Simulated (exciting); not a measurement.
Two BSE runs for the Zr L₃ edge of ZrO2, space group P4_2/nmc. Run A: exciting, all-electron LAPW+lo, PBE, exchange and screened direct term (singlet BSE), 4×4×2 shifted k points, 35 conduction bands, |G+q| up to 3 bohr⁻¹ (2 in the exchange term), full RPA screening with nempty = 60, Lorentzian half width 0.79 eV. Run B differs in one setting: k mesh, kernel cutoff, basis, band set, screening or width.

Energy from the Kohn–Sham onset, core level to the lowest empty state found on the meshes used; one zero for both, scaled to A's maximum:

| E (eV) | A | B |
| --- | --- | --- |
| -10.5 | 0.02 | 0.01 |
| -10.0 | 0.02 | 0.02 |
| -9.5 | 0.02 | 0.02 |
| -9.0 | 0.02 | 0.02 |
| -8.5 | 0.03 | 0.03 |
| -8.0 | 0.03 | 0.03 |
| -7.5 | 0.04 | 0.04 |
| -7.0 | 0.05 | 0.04 |
| -6.5 | 0.07 | 0.06 |
| -6.0 | 0.09 | 0.07 |
| -5.5 | 0.12 | 0.10 |
| -5.0 | 0.18 | 0.14 |
| -4.5 | 0.30 | 0.23 |
| -4.0 | 0.53 | 0.39 |
| -3.5 | 0.79 | 0.66 |
| -3.0 | 0.72 | 0.72 |
| -2.5 | 0.63 | 0.56 |
| -2.0 | 0.79 | 0.56 |
| -1.5 | 1.00 | 0.78 |
| -1.0 | 0.81 | 0.90 |
| -0.5 | 0.51 | 0.67 |
| 0.0 | 0.35 | 0.47 |
| 0.5 | 0.27 | 0.36 |
| 1.0 | 0.19 | 0.26 |
| 1.5 | 0.14 | 0.18 |
| 2.0 | 0.12 | 0.14 |
| 2.5 | 0.11 | 0.13 |
| 3.0 | 0.09 | 0.11 |
| 3.5 | 0.08 | 0.10 |
| 4.0 | 0.07 | 0.08 |
| 4.5 | 0.06 | 0.07 |
| 5.0 | 0.05 | 0.06 |
| 5.5 | 0.05 | 0.05 |
| 6.0 | 0.05 | 0.05 |
| 6.5 | 0.05 | 0.05 |
| 7.0 | 0.05 | 0.05 |
| 7.5 | 0.04 | 0.05 |
| 8.0 | 0.04 | 0.05 |
| 8.5 | 0.05 | 0.05 |
| 9.0 | 0.05 | 0.05 |
| 9.5 | 0.04 | 0.05 |
| 10.0 | 0.05 | 0.05 |
| 10.5 | 0.05 | 0.05 |
| 11.0 | 0.05 | 0.05 |
| 11.5 | 0.05 | 0.05 |
| 12.0 | 0.06 | 0.06 |
| 12.5 | 0.07 | 0.07 |
| 13.0 | 0.07 | 0.08 |
| 13.5 | 0.07 | 0.08 |
| 14.0 | 0.08 | 0.08 |
| 14.5 | 0.08 | 0.09 |
| 15.0 | 0.09 | 0.10 |
| 15.5 | 0.08 | 0.10 |
| 16.0 | 0.07 | 0.09 |
| 16.5 | 0.07 | 0.08 |
| 17.0 | 0.07 | 0.08 |
| 17.5 | 0.06 | 0.07 |
| 18.0 | 0.06 | 0.07 |
| 18.5 | 0.06 | 0.07 |
| 19.0 | 0.06 | 0.07 |
| 19.5 | 0.07 | 0.08 |
| 20.0 | 0.07 | 0.08 |
| 20.5 | 0.06 | 0.07 |
| 21.0 | 0.05 | 0.06 |
| 21.5 | 0.05 | 0.06 |
| 22.0 | 0.05 | 0.06 |
| 22.5 | 0.05 | 0.06 |
| 23.0 | 0.05 | 0.05 |

Which is the likeliest?

The cutoff of the screened term (bohr⁻¹) from 3 to 1.5 and cutoff of the exchange term (bohr⁻¹) from 2 to 1.5. Against run A the r.m.s. difference is 21 %. Moving the earlier curve by +0.3 eV leaves 10 %. The highest maximum lies at -1.1 eV (0.91), against -1.5 eV (1.00). The first bright state moves from -3.46 to -3.27 eV. The kernels miss the short-range part of the Coulomb interaction, its components above their cutoff. Other settings could leave a like mark; this is the change that was made.

Wall times in the study that this comes from, which may hold more runs than are used here (exciting, PBE, LAPW, ZrO2, 6 atoms), on shared hosts:

| run | k-mesh | empty bands | hardware | runs | wall time |
| --- | --- | --- | --- | --- | --- |
| SCF | 4×4×3 | – | 2 MPI ranks of Arm Neoverse V2 | 2 | 88 to 92 s each |
| core-level BSE | 4×4×2 | 35 | 2 MPI ranks of Arm Neoverse V2 | 1 | 21 min |
| independent-particle core spectrum, from stored matrix elements | 4×4×2 | 35 | 2 threads of Arm Neoverse V2 | 1 | 1.5 s |
| core-level BSE without the direct term, from stored matrix elements | 4×4×2 | 35 | 2 threads of Arm Neoverse V2 | 1 | 82 s |
| core-level BSE, from stored matrix elements | 4×4×2 | 35 | 2 threads of Arm Neoverse V2 | 1 | 84 s |
| core-level BSE (altered settings) | 4×4×2 | 35 | 2 MPI ranks of Arm Neoverse V2 | 1 | 9.2 min |
| SCF (altered settings) | 4×4×3 | – | 2 MPI ranks of Arm Neoverse V2 | 1 | 92 s |
| core-level BSE (altered settings) | 2×2×2 | 35 | 2 MPI ranks of Arm Neoverse V2 | 1 | 3.8 min |

Each time is that of one step. Some steps read the files of earlier runs, which need not all be listed here.

[Hosts, paths, dates, database ids (printed as entryN), source tags and the programs' standing remarks are cut or masked in the printed files.]
